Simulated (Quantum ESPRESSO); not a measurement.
# Zn (Zinc): functionals and potentials for phonons, part 2 of 3

Aim: how far do the phonons of Zn (Zinc) hang on the functional and the potentials?

Quantum ESPRESSO 7.5; DFT LDA, scalar-relativistic, plane waves, PseudoDojo norm-conserving pseudopotentials.

So far. Step 2 (A first look): No gap opens on this mesh, so smearing is kept; the start stands at -8.9 GPa. Step 4 (Ground state): The cell stands at 0.15 GPa, close enough for phonons.

The database entry behind the starting cell differs from later determinations by our own check (about 0.3 % long), so it need not match the best structure at ambient conditions.

## 5. Linear response at Γ

At q = 0 one unit cell holds all displacements; symmetry groups them into irreducible representations that are solved one by one. With smeared occupations no response to a homogeneous field can be asked.

ph.in

```
phonons
 &inputph
    prefix='x',
    outdir='./tmp',
    fildyn='g.dyn',
    tr2_ph=1.0d-18,
    alpha_mix(1)=0.4,
    nmix_ph=8,
 /
0.000000000000 0.000000000000 0.000000000000
```

On the command line:

```bash
OMP_NUM_THREADS=1 mpirun -n 8 ph.x -nk 8 -in ph.in > ph.out
```

Log:

```text
[banners, grids, parts of the stress and lines that vanish by symmetry left out]
[banner, memory and clock lines left out]
Program PHONON v.7.5

     ./tmp/x.save/

     IMPORTANT: XC functional enforced from input :
     Exchange-correlation= PW
                           (   1   4   0   0   0   0   0)
     Any further DFT definition will be discarded
     Please, verify this is what you really want

     G-vector sticks info

     Reading collected, re-writing distributed wavefunctions in ./tmp/

     Number and degeneracy of irreps per q-point
       N         xq(1)         xq(2)         xq(3)   N irreps
       1   0.000000000   0.000000000   0.000000000       4
        1   2   1   2

     Calculation of q =    0.0000000   0.0000000   0.0000000

     phonons

     bravais-lattice index     =            0
     lattice parameter (alat)  =       4.7976  a.u.
     unit-cell volume          =     186.4131 (a.u.)^3
     number of atoms/cell      =            2
     number of atomic types    =            1
     kinetic-energy cut-off    =      84.0000  Ry
     charge density cut-off    =     336.0000  Ry
     convergence threshold     =      1.0E-18
     beta                      =       0.4000
     number of iterations used =            8
     Exchange-correlation= PW
                           (   1   4   0   0   0   0   0)

     celldm(1)=    4.79762  celldm(2)=    0.00000  celldm(3)=    0.00000
     celldm(4)=    0.00000  celldm(5)=    0.00000  celldm(6)=    0.00000

     crystal axes: (cart. coord. in units of alat)
               a(1) = (  1.0000  0.0000  0.0000 )
               a(2) = ( -0.5000  0.8660  0.0000 )
               a(3) = (  0.0000  0.0000  1.9493 )

     reciprocal axes: (cart. coord. in units 2 pi/alat)
               b(1) = (  1.0000  0.5774 -0.0000 )
               b(2) = (  0.0000  1.1547  0.0000 )
               b(3) = (  0.0000 -0.0000  0.5130 )

     Atoms inside the unit cell:

     Cartesian axes

     site n.  atom      mass           positions (alat units)
        1  Zn     65.3800   tau(    1) = (   -0.00000    0.57735    0.48731  )
        2  Zn     65.3800   tau(    2) = (    0.50000    0.28868    1.46194  )

     Computing dynamical matrix for
                    q = (   0.0000000   0.0000000   0.0000000 )

     25 Sym.Ops. (with q -> -q+G )

     G cutoff =  195.8986  (  19267 G-vectors)     FFT grid: ( 27, 27, 60)

     number of k points=   150  Marzari-Vanderbilt smearing, width (Ry)=  0.0200

     PseudoPot. # 1 for Zn read from file:
     ./pseudo/Zn.upf
     Pseudo is Norm-conserving + core correction, Zval = 20.0
     Using radial grid of 1296 points,  6 beta functions with:
                l(1) =   0
                l(2) =   0
                l(3) =   1
                l(4) =   1
                l(5) =   2
                l(6) =   2

     Mode symmetry, D_6h(6/mmm) point group:

     Atomic displacements:
     There are    4 irreducible representations

     Representation     1      1 modes -  To be done

     Representation     2      2 modes -  To be done

     Representation     3      1 modes -  To be done

     Representation     4      2 modes -  To be done

     Alpha used in Ewald sum =   2.8000

     Representation #   1 mode #   1

     Self-consistent Calculation
      iter #   1   av.it.:  10.5
      thresh= 1.000E-02 alpha_mix =  0.400 |ddv_scf|^2 =  3.625E-03
      iter #   2   av.it.:  10.8
      thresh= 6.021E-03 alpha_mix =  0.400 |ddv_scf|^2 =  4.804E-04
      iter #   3   av.it.:  10.1
      thresh= 2.192E-03 alpha_mix =  0.400 |ddv_scf|^2 =  3.870E-06
      iter #   4   av.it.:  11.7
      thresh= 1.967E-04 alpha_mix =  0.400 |ddv_scf|^2 =  5.768E-09
      iter #   5   av.it.:  11.9
      thresh= 7.595E-06 alpha_mix =  0.400 |ddv_scf|^2 =  1.095E-09
      iter #   6   av.it.:  12.9
      thresh= 3.310E-06 alpha_mix =  0.400 |ddv_scf|^2 =  6.826E-12
      iter #   7   av.it.:  12.4
      thresh= 2.613E-07 alpha_mix =  0.400 |ddv_scf|^2 =  3.192E-14
      iter #   8   av.it.:  12.4
      thresh= 1.787E-08 alpha_mix =  0.400 |ddv_scf|^2 =  2.619E-15
      iter #   9   av.it.:  12.3
      thresh= 5.118E-09 alpha_mix =  0.400 |ddv_scf|^2 =  5.109E-18
      iter #  10   av.it.:  11.1
      thresh= 2.260E-10 alpha_mix =  0.400 |ddv_scf|^2 =  1.111E-18
      iter #  11   av.it.:  12.0
      thresh= 1.054E-10 alpha_mix =  0.400 |ddv_scf|^2 =  1.478E-21

     End of self-consistent calculation

     Convergence has been achieved

     Representation #   2 modes #   2   3

     Self-consistent Calculation
      iter #   1   av.it.:   9.8
      thresh= 1.000E-02 alpha_mix =  0.400 |ddv_scf|^2 =  3.427E-05
      iter #   2   av.it.:  12.3
      thresh= 5.854E-04 alpha_mix =  0.400 |ddv_scf|^2 =  4.197E-06
      iter #   3   av.it.:  12.9
      thresh= 2.049E-04 alpha_mix =  0.400 |ddv_scf|^2 =  6.318E-09
[...]
End of self-consistent calculation

     Convergence has been achieved

     Representation #   3 mode #   4

     Self-consistent Calculation
[...]
End of self-consistent calculation

     Convergence has been achieved

     Representation #   4 modes #   5   6

     Self-consistent Calculation
[...]
iter #   3   av.it.:  12.9
      thresh= 2.032E-04 alpha_mix =  0.400 |ddv_scf|^2 =  3.801E-09
      iter #   4   av.it.:  13.1
      thresh= 6.166E-06 alpha_mix =  0.400 |ddv_scf|^2 =  1.159E-10
      iter #   5   av.it.:  13.4
      thresh= 1.076E-06 alpha_mix =  0.400 |ddv_scf|^2 =  2.066E-12
      iter #   6   av.it.:  13.5
      thresh= 1.437E-07 alpha_mix =  0.400 |ddv_scf|^2 =  8.893E-15
      iter #   7   av.it.:  12.7
      thresh= 9.430E-09 alpha_mix =  0.400 |ddv_scf|^2 =  1.993E-15
      iter #   8   av.it.:  13.7
      thresh= 4.464E-09 alpha_mix =  0.400 |ddv_scf|^2 =  1.444E-17
      iter #   9   av.it.:  13.9
      thresh= 3.800E-10 alpha_mix =  0.400 |ddv_scf|^2 =  4.448E-20

     End of self-consistent calculation

     Convergence has been achieved

     Number of q in the star =    1
     List of q in the star:
          1   0.000000000   0.000000000   0.000000000

     Diagonalizing the dynamical matrix

     q = (    0.000000000   0.000000000   0.000000000 )

 **************************************************************************
     freq (    1) =      -0.101985 [THz] =      -3.401863 [cm-1]
     freq (    2) =      -0.101985 [THz] =      -3.401863 [cm-1]
     freq (    3) =      -0.087080 [THz] =      -2.904672 [cm-1]
     freq (    4) =       2.385216 [THz] =      79.562248 [cm-1]
     freq (    5) =       2.385216 [THz] =      79.562248 [cm-1]
     freq (    6) =       4.181514 [THz] =     139.480279 [cm-1]
 **************************************************************************

     Mode symmetry, D_6h(6/mmm) point group:

     freq (   1-   2) =         -3.4  [cm-1]   --> E_1u            I
     freq (   3-   3) =         -2.9  [cm-1]   --> A_2u            I
     freq (   4-   5) =         79.6  [cm-1]   --> E_2g            R
     freq (   6-   6) =        139.5  [cm-1]   --> B_1g
```

It took 5.6 min on 8 MPI ranks of Arm Neoverse V1, shared host.

This step gave:

```
largest acoustic frequency at the zone centre before the sum rule : -3.4 cm⁻¹
highest optical zone-centre mode (no LO-TO term)                  : 139.5 cm⁻¹
lowest optical zone-centre mode                                   : 79.56 cm⁻¹
```

The acoustic modes at Γ come out as far as 3.4 cm⁻¹ from zero, where they should vanish, a small numerical error.

## 6. Zone-centre analysis

A rigid shift of the crystal must cost nothing, but grids and finite bases break this; the acoustic sum rule is imposed before the matrix is diagonalised again.

dynmat.in

```
 &input
    fildyn='g.dyn',
    asr='crystal',
    fileig='dynmat.eig',
 /
```

On the command line:

```bash
dynmat.x -in dynmat.in > dynmat.out
```

Log:

```text
[banner, memory and clock lines left out]
Program DYNMAT v.7.5

     Reading Dynamical Matrix from file g.dyn
     ...Force constants read
     ...epsilon and Z* not read (not found on file)
     Acoustic Sum Rule: || Z*(ASR) - Z*(orig)|| =    0.000000E+00
     Acoustic Sum Rule: ||dyn(ASR) - dyn(orig)||=    9.111953E-05
     A direction for q was not specified:TO-LO splitting will be absent

     Polarizability (A^3 units)
     multiply by 1.000000 for Clausius-Mossotti correction
         0.000000    0.000000    0.000000
         0.000000    0.000000    0.000000
         0.000000    0.000000    0.000000

     IR activities are in (D/A)^2/amu units

# mode   [cm-1]    [THz]      IR
    1     -0.00   -0.0000    0.0000
    2      0.00    0.0000    0.0000
    3      0.00    0.0000    0.0000
    4     79.56    2.3852    0.0000
    5     79.56    2.3852    0.0000
    6    139.48    4.1815    0.0000
```

It took 0.47 s on 1 thread.

Unit eigenvectors of the mass-weighted matrix after the sum rule; no LO-TO term. Modes at Γ:

```csv
mode,frequency (cm⁻¹),symmetry
1,0.0,acoustic
2,0.0,acoustic
3,0.0,acoustic
4,79.6,E2g
5,79.6,E2g
6,139.5,B1g
```

Displacements in mode 4 (79.6 cm⁻¹), the largest set to 1:
```
Zn1  1.00  0.00  0.00
Zn2 -1.00  0.00  0.00
```

Displacements in mode 6 (139.5 cm⁻¹), the largest set to 1:
```
Zn1  0.00  0.00  1.00
Zn2  0.00  0.00 -1.00
```

The rule moves no optical mode by more than 0.1 cm⁻¹.

## 7. Relaxation, PBE, PseudoDojo NC

Each level has its own equilibrium cell, and frequencies belong to that cell.

The potential files change with the level, under the same file names as before.

This step: DFT PBE, scalar-relativistic, plane waves, PseudoDojo norm-conserving pseudopotentials (Quantum ESPRESSO 7.5).

relax.in

```
 &control
    calculation='vc-relax',
    prefix='x',
    outdir='./tmp',
    pseudo_dir='./pseudo',
    tprnfor=.true.,
    tstress=.true.,
    forc_conv_thr=2.0d-05,
    etot_conv_thr=1.0d-07,
    nstep=40,
 /
 &system
    ibrav=0,
    nat=2,
    ntyp=1,
    ecutwfc=101,
    occupations='smearing',
    smearing='mv',
    degauss=0.02,
 /
 &electrons
    conv_thr=1.0d-11,
    mixing_beta=0.7,
    electron_maxstep=100,
 /
 &ions
 /
 &cell
    press_conv_thr=0.2,
 /
ATOMIC_SPECIES
 Zn     65.3800  Zn.upf
CELL_PARAMETERS angstrom
     2.538791680    0.000000000    0.000000000
    -1.269395840    2.198658090    0.000000000
     0.000000000    0.000000000    4.948743795
ATOMIC_POSITIONS crystal
 Zn     0.333333333   0.666666667   0.250000000
 Zn     0.666666667   0.333333333   0.750000000
K_POINTS automatic
 18 18 8 0 0 0
```

On the command line:

```bash
OMP_NUM_THREADS=1 mpirun -n 8 pw.x -nk 8 -in relax.in > relax.out
```

Log:

```text
[banners, grids, parts of the stress and lines that vanish by symmetry left out]
[banner, memory and clock lines left out]
Program PWSCF v.7.5

[...]
kinetic-energy cutoff     =     101.0000  Ry
     charge density cutoff     =     404.0000  Ry
     scf convergence threshold =      1.0E-11
[...]
energy convergence thresh.=      1.0E-07
     force convergence thresh. =      2.0E-05
     press convergence thresh. =      2.0E-01
     Exchange-correlation= PBE
                           (   1   4   3   4   0   0   0)
[...]
24 Sym. Ops., with inversion, found (12 have fractional translation)
[...]
number of k points=   185  Marzari-Vanderbilt smearing, width (Ry)=  0.0200
[...]
End of self-consistent calculation
[...]
the Fermi energy is    16.8178 ev
!    total energy              =    -836.15752272 Ry
[...]
charge density cutoff     =     404.0000  Ry
     scf convergence threshold =      1.0E-13
[...]
press convergence thresh. =      2.0E-01
     Exchange-correlation= PBE
                           (   1   4   3   4   0   0   0)
[...]
24 Sym. Ops., with inversion, found (12 have fractional translation)
[...]
number of k points=   185  Marzari-Vanderbilt smearing, width (Ry)=  0.0200
[...]
End of self-consistent calculation
[...]
the Fermi energy is    14.9173 ev
!    total energy              =    -836.16392728 Ry
[...]
convergence has been achieved in  14 iterations
[...]
atom    1 type  1   force =     0.00000000   -0.00000000    0.00000000
     atom    2 type  1   force =    -0.00000000    0.00000000   -0.00000000
     Total force =     0.000000     Total SCF correction =     0.000000
[...]
total   stress  (Ry/bohr**3)                   (kbar)     P=        0.07
[...]
XML data file, charge density, pseudopotentials, collected wavefunctions
```

Elapsed: 3.3 min, on 8 MPI ranks; 26 min of CPU time.

The steps of the relaxation:

```csv
step,energy less that of the first step (eV),largest force (eV/Å),pressure (GPa),volume (Å³)
1,0.0000,0.0000,10.71,27.62
2,-0.0719,0.0000,3.98,29.16
3,-0.0862,0.0000,0.75,30.14
4,-0.0868,0.0000,0.10,30.38
5,-0.0869,0.0000,-0.02,30.43
6,-0.0870,0.0000,-0.09,30.48
7,-0.0870,0.0000,-0.05,30.48
8,-0.0870,0.0000,-0.01,30.47
9,-0.0870,0.0000,0.00,30.46
10,-0.0871,0.0000,0.01,30.46
```

```
conventional cell, symmetrised  before  after   change
                         a (Å)   2.539  2.628   +3.5 %
                         b (Å)   2.539  2.628   +3.5 %
                         c (Å)   4.949  5.094   +2.9 %
              volume (Å³/atom)   13.81  15.23  +10.3 %
```

The relaxed structure:

```
CELL_PARAMETERS angstrom
2.62771 0.00000 0.00000
-1.31385 2.27566 0.00000
0.00000 0.00000 5.09396
ATOMIC_POSITIONS crystal
Zn 0.33333 0.66667 0.25000
Zn 0.66667 0.33333 0.75000
```

Numbers from this step:

- volume per atom: 15.23 Å³
- pressure: 0.006667 GPa

The volume changes by +10.3 % from the cell with which this run began.

## 8. Ground state, PBE, PseudoDojo NC

scf.in

```
 &control
    calculation='scf',
    prefix='x',
    outdir='./tmp',
    pseudo_dir='./pseudo',
    tprnfor=.true.,
    tstress=.true.,
 /
 &system
    ibrav=0,
    nat=2,
    ntyp=1,
    ecutwfc=84.0,
    occupations='smearing',
    smearing='mv',
    degauss=0.02,
 /
 &electrons
    conv_thr=1.0d-12,
    mixing_beta=0.7,
    electron_maxstep=100,
 /
ATOMIC_SPECIES
 Zn     65.3800  Zn.upf
CELL_PARAMETERS angstrom
     2.627707125    0.000000000    0.000000000
    -1.313853562    2.275661124    0.000000000
     0.000000000    0.000000000    5.093964770
ATOMIC_POSITIONS crystal
 Zn     0.333333333   0.666666667   0.250000000
 Zn     0.666666667   0.333333333   0.750000000
K_POINTS automatic
 20 20 8 0 0 0
```

On the command line:

```bash
OMP_NUM_THREADS=1 mpirun -n 8 pw.x -nk 8 -in scf.in > scf.out
```

Log:

```text
[banners, grids, parts of the stress and lines that vanish by symmetry left out]
[banner, memory and clock lines left out]
Program PWSCF v.7.5

[...]
kinetic-energy cutoff     =      84.0000  Ry
     charge density cutoff     =     336.0000  Ry
     scf convergence threshold =      1.0E-12
[...]
Exchange-correlation= PBE
                           (   1   4   3   4   0   0   0)
[...]
24 Sym. Ops., with inversion, found (12 have fractional translation)
[...]
number of k points=   220  Marzari-Vanderbilt smearing, width (Ry)=  0.0200
[...]
End of self-consistent calculation
[...]
the Fermi energy is    14.9662 ev
!    total energy              =    -836.16325758 Ry
[...]
convergence has been achieved in  12 iterations
[...]
atom    1 type  1   force =     0.00000000    0.00000000    0.00000000
     atom    2 type  1   force =     0.00000000   -0.00000000    0.00000000
     Total force =     0.000000     Total SCF correction =     0.000000
[...]
total   stress  (Ry/bohr**3)                   (kbar)     P=        0.75
[...]
XML data file, charge density, pseudopotentials, collected wavefunctions
```

Elapsed: 34 s, on 8 MPI ranks.

Numbers from this step:

```yaml
pressure: 0.07500 GPa
```

## 9. Zone-centre response, PBE, PseudoDojo NC

It starts from a fresh copy of the ground state of step 8.

ph.in is that of step 5.

On the command line:

```bash
OMP_NUM_THREADS=1 mpirun -n 8 ph.x -nk 8 -in ph.in > ph.out
```

Log:

```text
[banners, grids, parts of the stress and lines that vanish by symmetry left out]
[banner, memory and clock lines left out]
Program PHONON v.7.5

[...]
Exchange-correlation= PBE
                           (   1   4   3   4   0   0   0)
[...]
kinetic-energy cut-off    =      84.0000  Ry
     charge density cut-off    =     336.0000  Ry
     convergence threshold     =      1.0E-18
[...]
Exchange-correlation= PBE
                           (   1   4   3   4   0   0   0)
[...]
q = (   0.0000000   0.0000000   0.0000000 )
     25 Sym.Ops. (with q -> -q+G )
     G cutoff =  209.8607  (  21411 G-vectors)     FFT grid: ( 30, 30, 60)
     number of k points=   220  Marzari-Vanderbilt smearing, width (Ry)=  0.0200
[...]
Mode symmetry, D_6h(6/mmm) point group:
[...]
Representation #   1 mode #   1
[...]
End of self-consistent calculation
     Convergence has been achieved
     Representation #   2 modes #   2   3
[...]
End of self-consistent calculation
     Convergence has been achieved
     Representation #   3 mode #   4
[...]
End of self-consistent calculation
     Convergence has been achieved
     Representation #   4 modes #   5   6
[...]
End of self-consistent calculation
     Convergence has been achieved
[...]
q = (    0.000000000   0.000000000   0.000000000 )
[...]
freq (    1) =       0.223136 [THz] =       7.443016 [cm-1]
     freq (    2) =       0.223136 [THz] =       7.443016 [cm-1]
     freq (    3) =       0.406153 [THz] =      13.547811 [cm-1]
     freq (    4) =       1.960624 [THz] =      65.399385 [cm-1]
     freq (    5) =       1.960624 [THz] =      65.399385 [cm-1]
     freq (    6) =       3.765792 [THz] =     125.613295 [cm-1]
[...]
Mode symmetry, D_6h(6/mmm) point group:
     freq (   1-   2) =          7.4  [cm-1]   --> E_1u            I
     freq (   3-   3) =         13.5  [cm-1]   --> A_2u            I
     freq (   4-   5) =         65.4  [cm-1]   --> E_2g            R
     freq (   6-   6) =        125.6  [cm-1]   --> B_1g
```

The job ended after 8.7 min (8 MPI ranks).

Read from the output:

```yaml
largest_acoustic_frequency_at_the_zone_centre_before_the_sum_rule: 13.55 cm⁻¹
highest_optical_zone_centre_mode_no_lo_to_term: 125.6 cm⁻¹
lowest_optical_zone_centre_mode: 65.4 cm⁻¹
```

The acoustic modes at Γ come out as far as 13.6 cm⁻¹ from zero, where they should vanish, a sizeable error of basis and grid.

## 10. Zone-centre analysis, PBE, PseudoDojo NC

dynmat.in is that of step 6.

On the command line:

```bash
dynmat.x -in dynmat.in > dynmat.out
```

Log:

```text
[banner, memory and clock lines left out]
Program DYNMAT v.7.5

     Reading Dynamical Matrix from file g.dyn
     ...Force constants read
     ...epsilon and Z* not read (not found on file)
     Acoustic Sum Rule: || Z*(ASR) - Z*(orig)|| =    0.000000E+00
     Acoustic Sum Rule: ||dyn(ASR) - dyn(orig)||=    9.875249E-04
     A direction for q was not specified:TO-LO splitting will be absent

     Polarizability (A^3 units)
     multiply by 1.000000 for Clausius-Mossotti correction
         0.000000    0.000000    0.000000
         0.000000    0.000000    0.000000
         0.000000    0.000000    0.000000

     IR activities are in (D/A)^2/amu units

# mode   [cm-1]    [THz]      IR
    1      0.00    0.0000    0.0000
    2      0.00    0.0000    0.0000
    3      0.00    0.0000    0.0000
    4     65.40    1.9606    0.0000
    5     65.40    1.9606    0.0000
    6    125.61    3.7658    0.0000
```

Wall time 0.45 s (1 thread).

Unit eigenvectors of the mass-weighted matrix after the sum rule; no LO-TO term. Modes at Γ:

```
mode  frequency (cm⁻¹)  symmetry
   1               0.0  acoustic
   2               0.0  acoustic
   3               0.0  acoustic
   4              65.4       E2g
   5              65.4       E2g
   6             125.6       B1g
```

Displacements in mode 4 (65.4 cm⁻¹), the largest set to 1:
```
Zn1  0.85  1.00  0.00
Zn2 -0.85 -1.00  0.00
```

Displacements in mode 6 (125.6 cm⁻¹), the largest set to 1:
```
Zn1  0.00  0.00  1.00
Zn2  0.00  0.00 -1.00
```

With PBE and PseudoDojo NC the highest optical mode lies at 126 cm⁻¹, -9.9 % from the first level, in a cell 10.3 % larger.

(Part 2 of 3 ends here.)

[Host names and launcher messages were left out of these logs when they were recorded.]

[Logs are printed without paths, hosts, clocks, repeated set-up lines and the standing remarks that a program may print on its own settings, such as how far it seeks lower states.]

[Hosts, paths, dates, database ids (printed as entryN), source tags and the programs' standing remarks are cut or masked in the printed files.]
